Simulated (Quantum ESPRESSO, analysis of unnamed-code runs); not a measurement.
## AlAs (F-43m):H_i (0), modes by finite differences (Quantum ESPRESSO)

Aim: the highest vibrational modes at H_i in AlAs (F-43m), charge 0, from forces under small displacements. Model: a cell of 54 host atoms with 1 H put in.

Program: Quantum ESPRESSO 7.5. Level of theory: Quantum ESPRESSO plane-wave DFT, PBE, GBRV 1.5 PBE potentials; relaxation and finite-displacement force constants of a defect supercell. Results are calculated unless marked as measured.

### Step 1. Starting point

The cell holds 55 atoms: 27 Al, 27 As and 1 H. Cell: a = 12.163 Å, b = 12.163 Å, c = 12.163 Å, α = 60.0°, β = 60.0°, γ = 60.0°. It derives from AlAs. Nearest the centre at fractional (0.375, 0.375, 0.542): H55 at 0.03 Å, Al29 at 1.23 Å, As28 at 1.24 Å, Al33 at 3.10 Å, Al27 at 3.11 Å, As12 at 3.12 Å, Al45 at 3.13 Å, As30 at 3.13 Å.

The host's cell was relaxed beforehand at this level; the supercell's shortest repeat is 12.2 Å, and it is sampled at the zone centre.

### Step 2. Relaxation

Harmonic modes want a structure without forces; the start is slightly displaced and has no symmetry.

The input, pw.in:

```
&CONTROL
  calculation = 'relax'
  prefix = 'pwscf'
  outdir = './tmp'
  pseudo_dir = './pseudo'
  tprnfor = .true.
  disk_io = 'low'
  nstep = 90
  forc_conv_thr = 0.00047
  etot_conv_thr = 0.0001
/
&SYSTEM
  ibrav = 0
  nat = 55
  ntyp = 3
  ecutwfc = 45
  ecutrho = 360
  nbnd = 117
  occupations = 'smearing'
  smearing = 'fd'
  degauss = 0.00073499
  nspin = 2
  starting_magnetization(1) = 0.1667
  starting_magnetization(2) = 0.1
  starting_magnetization(3) = 0.5
  tot_magnetization = 1
  nosym = .true.
/
&ELECTRONS
  conv_thr = 6d-08
  electron_maxstep = 100
  mixing_beta = 0.3
/
&IONS
  ion_dynamics = 'bfgs'
/
ATOMIC_SPECIES
Al    26.9815 al_pbe_v1.uspp.F.UPF
As    74.9216 as_pbe_v1.uspp.F.UPF
H      1.0080 h_pbe_v1.4.uspp.F.UPF
CELL_PARAMETERS angstrom
   0.0000000000    8.6006493620    8.6006493620
   8.6006493620    0.0000000000    8.6006493620
   8.6006493620    8.6006493620    0.0000000000
ATOMIC_POSITIONS crystal
Al     0.0000203858   -0.0004984972    0.0005006426
As     0.0828487256    0.0820884556    0.0830249705
Al     0.0006870398   -0.0015454747    0.3349837018
As     0.0846127751    0.0826763219    0.4162415361
Al    -0.0009288259    0.0008778091    0.6659727057
As     0.0811557650    0.0847127949    0.7498331850
Al    -0.0010726371    0.3311938844   -0.0011763869
As     0.0826696413    0.4178034585    0.0817865298
Al    -0.0024943829    0.3314383505    0.3355016985
As     0.0838596026    0.4163380145    0.4160558092
Al     0.0000644109    0.3315623320    0.6657690281
As     0.0842596016    0.4143320140    0.7509239966
Al     0.0002906564    0.6653581794    0.0012517676
As     0.0835826876    0.7498618846    0.0832766345
Al     0.0023196093    0.6667169193    0.3311465168
As     0.0855359706    0.7480055227    0.4159628396
Al     0.0029685084    0.6650275806    0.6671869935
As     0.0849470150    0.7493920963    0.7485162787
Al     0.3340354679   -0.0008181444    0.0004888981
As     0.4167500436    0.0820715647    0.0857588180
Al     0.3328631557    0.0006921407    0.3329954774
As     0.4170256776    0.0826321460    0.4152973223
Al     0.3323940993   -0.0013690704    0.6696032301
As     0.4161862896    0.0803388220    0.7516086118
Al     0.3347485444    0.3341104247   -0.0015848848
As     0.4154587405    0.4172317764    0.0839705815
Al     0.3345068202    0.3314133477    0.3348169646
As     0.4171336364    0.4159890668    0.4168146315
Al     0.3325238267    0.3341227459    0.6655331797
As     0.4186398876    0.4158324676    0.7500605693
Al     0.3336408582    0.6657663909    0.0008581680
As     0.4162532006    0.7514309166    0.0837373823
Al     0.3332891819    0.6637664984    0.3339821136
As     0.4173912554    0.7477058886    0.4154110537
Al     0.3344224784    0.6641269512    0.6694924992
As     0.4178198012    0.7497067074    0.7492051011
Al     0.6672534875    0.0006383127   -0.0009459745
As     0.7485761847    0.0846190521    0.0829543618
Al     0.6659429431    0.0011768971    0.3322179784
As     0.7517639096    0.0819055831    0.4165980942
Al     0.6659699652    0.0004898395    0.6663325826
As     0.7510718772    0.0828942685    0.7469548867
Al     0.6677384570    0.3292162558    0.0004047409
As     0.7492821085    0.4187431610    0.0825766321
Al     0.6663016035    0.3358769798    0.3310180728
As     0.7484465461    0.4177423957    0.4181053533
Al     0.6669137132    0.3350022818    0.6647189015
As     0.7497370011    0.4155461136    0.7501737201
Al     0.6671946070    0.6683311236   -0.0027563624
As     0.7509882979    0.7490349410    0.0840296553
Al     0.6664987903    0.6658574696    0.3329314529
As     0.7494042767    0.7500726435    0.4166079042
Al     0.6686076128    0.6676104868    0.6633185374
As     0.7499602929    0.7506280226    0.7482013102
H      0.3723230350    0.3773132916    0.5418080676
K_POINTS gamma
```

Launch:

```bash
OMP_NUM_THREADS=1 mpirun -n 4 pw.x -in pw.in > pw.out
```

The log of the run:

```text
[shortened: banners, details of potentials and solvers, and blank lines are left out]
     gamma-point specific algorithms are used
     bravais-lattice index     =            0
     lattice parameter (alat)  =      22.9850  a.u.
     unit-cell volume          =    8586.5820 (a.u.)^3
     number of atoms/cell      =           55
     number of atomic types    =            3
     number of electrons       =       217.00 (up: 109.00, down: 108.00)
     number of Kohn-Sham states=          117
     kinetic-energy cutoff     =      45.0000  Ry
     charge density cutoff     =     360.0000  Ry
     scf convergence threshold =      6.0E-08
     mixing beta               =       0.3000
     number of iterations used =            8  plain     mixing
     energy convergence thresh.=      1.0E-04
     force convergence thresh. =      4.7E-04
     Exchange-correlation=  SLA  PW   PBX  PBC
                           (   1   4   3   4   0   0   0)
     nstep                     =           90
     crystal axes: (cart. coord. in units of alat)
               a(1) = (   0.000000   0.707107   0.707107 )
               a(2) = (   0.707107   0.000000   0.707107 )
               a(3) = (   0.707107   0.707107   0.000000 )
     PseudoPot. # 1 for Al read from file:
     al_pbe_v1.uspp.F.UPF
     Pseudo is Ultrasoft + core correction, Zval =  3.0
[...]
PseudoPot. # 2 for As read from file:
     as_pbe_v1.uspp.F.UPF
     Pseudo is Ultrasoft + core correction, Zval =  5.0
[...]
PseudoPot. # 3 for H  read from file:
     h_pbe_v1.4.uspp.F.UPF
     Pseudo is Ultrasoft, Zval =  1.0
     atomic species   valence    mass     pseudopotential
     Al                3.00    26.98150     Al( 1.00)
     As                5.00    74.92160     As( 1.00)
     H                 1.00     1.00800     H ( 1.00)
     Starting magnetic structure
     atomic species   magnetization
     Al              0.167
     As              0.100
     H               0.500
     No symmetry found
     site n.     atom                  positions (alat units)
         1        Al     tau(   1) = (   0.0000015   0.0003684  -0.0003381  )
         2        As     tau(   2) = (   0.1167528   0.1172904   0.1166282  )
         3        Al     tau(   3) = (   0.2357764   0.2373551  -0.0006070  )
         4        As     tau(   4) = (   0.3527882   0.3541575   0.1182913  )
[...]
number of k points=     1  Fermi-Dirac smearing, width (Ry)=  0.0007
                       cart. coord. in units 2pi/alat
        k(    1) = (   0.0000000   0.0000000   0.0000000), wk =   1.0000000
     Dense  grid:   495468 G-vectors     FFT dimensions: ( 144, 144, 144)
     Smooth grid:   174791 G-vectors     FFT dimensions: ( 100, 100, 100)
     Generating pointlists ...
     new r_m :   0.0417 (alat units)  0.9580 (a.u.) for type    1
     new r_m :   0.0421 (alat units)  0.9681 (a.u.) for type    2
     new r_m :   0.0417 (alat units)  0.9580 (a.u.) for type    3
     starting charge     216.9268, renormalised to     217.0000
     Self-consistent Calculation
     iteration #  1     ecut=    45.00 Ry     beta= 0.30
     total energy              =   -1270.06829157 Ry
     estimated scf accuracy    <       2.32571519 Ry
     total magnetization       =     1.00 Bohr mag/cell
     absolute magnetization    =     1.28 Bohr mag/cell
     iteration #  2     ecut=    45.00 Ry     beta= 0.30
     total energy              =   -1270.13956068 Ry
     estimated scf accuracy    <       0.76035942 Ry
     total magnetization       =     1.00 Bohr mag/cell
[...]
c_bands:  1 eigenvalues not converged
[...]
[... 194 further cycles ...]
[...]
iteration #  5     ecut=    45.00 Ry     beta= 0.30
     total energy              =   -1270.60855802 Ry
     estimated scf accuracy    <          2.7E-09 Ry
     total magnetization       =     1.00 Bohr mag/cell
     absolute magnetization    =     1.12 Bohr mag/cell
     iteration #  6     ecut=    45.00 Ry     beta= 0.30
     Magnetic moment per site  (integrated on atomic sphere of radius R)
     atom   1 (R=0.042)  charge=  0.0892  magn=  0.0000
     atom   2 (R=0.042)  charge=  0.2704  magn= -0.0000
     atom   3 (R=0.042)  charge=  0.0891  magn=  0.0001
     atom   4 (R=0.042)  charge=  0.2703  magn= -0.0000
[...]
End of self-consistent calculation
 ------ SPIN UP ------------
          k = 0.0000 0.0000 0.0000 ( 21948 PWs)   bands (ev):
    -7.0932  -6.3863  -6.1814  -6.1660  -6.1658  -6.1531  -6.1529  -6.1383
    -6.1185  -5.9274  -5.8444  -5.8442  -5.8193  -5.8191  -5.7967  -5.4153
    -5.3299  -5.3292  -5.3201  -5.3125  -5.3123  -5.3077  -5.2993  -5.2988
    -5.2851  -5.2850  -5.2815  -0.9764  -0.5045  -0.5037  -0.4380  -0.4269
[...]
------ SPIN DOWN ----------
          k = 0.0000 0.0000 0.0000 ( 21948 PWs)   bands (ev):
    -7.0694  -6.2612  -6.1691  -6.1597  -6.1596  -6.1515  -6.1513  -6.1365
    -6.1028  -5.8935  -5.8390  -5.8389  -5.8175  -5.8173  -5.7726  -5.3588
    -5.3256  -5.3250  -5.3194  -5.3085  -5.3084  -5.3035  -5.2988  -5.2982
    -5.2814  -5.2813  -5.2558  -0.6816  -0.4748  -0.4741  -0.4254  -0.4230
[...]
the spin up/dw Fermi energies are     5.9752    5.0973 ev
!    total energy              =   -1270.60855802 Ry
     estimated scf accuracy    <          5.8E-10 Ry
     smearing contrib. (-TS)   =      -0.00000000 Ry
     internal energy E=F+TS    =   -1270.60855802 Ry
     The total energy is F=E-TS. E is the sum of the following terms:
     one-electron contribution =     100.39531895 Ry
     hartree contribution      =      47.67584925 Ry
     xc contribution           =    -969.72717725 Ry
     ewald contribution        =    -448.95254896 Ry
     total magnetization       =     1.00 Bohr mag/cell
     absolute magnetization    =     1.12 Bohr mag/cell
     convergence has been achieved in   6 iterations
     Forces acting on atoms (cartesian axes, Ry/au):
     atom    1 type  1   force =     0.00012184    0.00015075    0.00000465
     atom    2 type  2   force =    -0.00011980   -0.00015135   -0.00003911
     atom    3 type  1   force =     0.00000023    0.00006682    0.00002810
     atom    4 type  2   force =     0.00013830    0.00004540   -0.00008963
[...]
Total force =     0.001812     Total SCF correction =     0.000018
     Energy error            =      1.0E-05 Ry
     Gradient error          =      6.5E-04 Ry/Bohr
     number of scf cycles    =  25
     number of bfgs steps    =  24
     energy             old  =   -1270.6085480324 Ry
     energy             new  =   -1270.6085580190 Ry
     CASE: energy            _new < energy            _old
     new trust radius        =       0.0025866565 bohr
     new conv_thr            =       0.0000000006 Ry
ATOMIC_POSITIONS (crystal)
Al              -0.0003962734       -0.0010998850        0.0024496729
As               0.0828661735        0.0822604501        0.0857435726
Al              -0.0008961658       -0.0014370443        0.3356609528
As               0.0828711381        0.0821201424        0.4186105041
[...]
Generating pointlists ...
     Self-consistent Calculation
     iteration #  1     ecut=    45.00 Ry     beta= 0.30
     total energy              =   -1270.60856292 Ry
     estimated scf accuracy    <       0.00000086 Ry
     total magnetization       =     1.00 Bohr mag/cell
     absolute magnetization    =     1.12 Bohr mag/cell
     iteration #  2     ecut=    45.00 Ry     beta= 0.30
     total energy              =   -1270.60856296 Ry
     estimated scf accuracy    <       0.00000027 Ry
     total magnetization       =     1.00 Bohr mag/cell
[...]
iteration #  5     ecut=    45.00 Ry     beta= 0.30
     total energy              =   -1270.60856302 Ry
     estimated scf accuracy    <          1.4E-09 Ry
     total magnetization       =     1.00 Bohr mag/cell
     absolute magnetization    =     1.12 Bohr mag/cell
     iteration #  6     ecut=    45.00 Ry     beta= 0.30
     Magnetic moment per site  (integrated on atomic sphere of radius R)
     atom   1 (R=0.042)  charge=  0.0892  magn=  0.0000
     atom   2 (R=0.042)  charge=  0.2704  magn= -0.0000
     atom   3 (R=0.042)  charge=  0.0892  magn=  0.0001
     atom   4 (R=0.042)  charge=  0.2703  magn= -0.0000
[...]
End of self-consistent calculation
 ------ SPIN UP ------------
          k = 0.0000 0.0000 0.0000 ( 21948 PWs)   bands (ev):
    -7.0933  -6.3873  -6.1814  -6.1659  -6.1657  -6.1529  -6.1527  -6.1381
    -6.1189  -5.9270  -5.8442  -5.8441  -5.8190  -5.8189  -5.7974  -5.4157
    -5.3296  -5.3290  -5.3198  -5.3125  -5.3123  -5.3081  -5.2991  -5.2987
    -5.2852  -5.2849  -5.2815  -0.9804  -0.5045  -0.5039  -0.4377  -0.4262
[...]
------ SPIN DOWN ----------
          k = 0.0000 0.0000 0.0000 ( 21948 PWs)   bands (ev):
    -7.0694  -6.2617  -6.1691  -6.1596  -6.1594  -6.1513  -6.1511  -6.1363
    -6.1034  -5.8932  -5.8389  -5.8389  -5.8172  -5.8171  -5.7732  -5.3591
    -5.3252  -5.3248  -5.3191  -5.3085  -5.3083  -5.3040  -5.2985  -5.2981
    -5.2816  -5.2813  -5.2563  -0.6850  -0.4748  -0.4742  -0.4247  -0.4229
[...]
the spin up/dw Fermi energies are     5.9752    5.0973 ev
!    total energy              =   -1270.60856302 Ry
     estimated scf accuracy    <          4.3E-10 Ry
     smearing contrib. (-TS)   =      -0.00000000 Ry
     internal energy E=F+TS    =   -1270.60856302 Ry
     The total energy is F=E-TS. E is the sum of the following terms:
     one-electron contribution =     100.39536483 Ry
     hartree contribution      =      47.67590318 Ry
     xc contribution           =    -969.72746439 Ry
     ewald contribution        =    -448.95236664 Ry
     total magnetization       =     1.00 Bohr mag/cell
     absolute magnetization    =     1.12 Bohr mag/cell
     convergence has been achieved in   6 iterations
     Forces acting on atoms (cartesian axes, Ry/au):
     atom    1 type  1   force =     0.00007938    0.00002878    0.00001499
     atom    2 type  2   force =    -0.00006717   -0.00004883    0.00003576
     atom    3 type  1   force =    -0.00008618    0.00001525    0.00000794
     atom    4 type  2   force =     0.00014781    0.00004339   -0.00011284
[...]
Total force =     0.001465     Total SCF correction =     0.000029
     Energy error            =      5.0E-06 Ry
     Gradient error          =      3.5E-04 Ry/Bohr
     bfgs converged in  26 scf cycles and  25 bfgs steps
     (criteria: energy <  1.0E-04 Ry, force <  4.7E-04 Ry/Bohr)
     End of BFGS Geometry Optimization
     Final energy             =   -1270.6085630190 Ry
Begin final coordinates
ATOMIC_POSITIONS (crystal)
Al              -0.0003962734       -0.0010998850        0.0024496729
As               0.0828661735        0.0822604501        0.0857435726
Al              -0.0008961658       -0.0014370443        0.3356609528
As               0.0828711381        0.0821201424        0.4186105041
[...]
End final coordinates
   JOB DONE.
```

Elapsed: 34 min, on 4 MPI ranks of Arm Neoverse V1, shared host; peak memory 2.9 GiB; 2.3 h of CPU time.

(Continued in part 2 of 2.)

[Logs are printed without paths, hosts, clocks, repeated set-up lines and the standing remarks that a program may print on its own settings, such as how far it seeks lower states.]

[Hosts, paths, dates, database ids (printed as entryN), source tags and the programs' standing remarks are cut or masked in the printed files.]
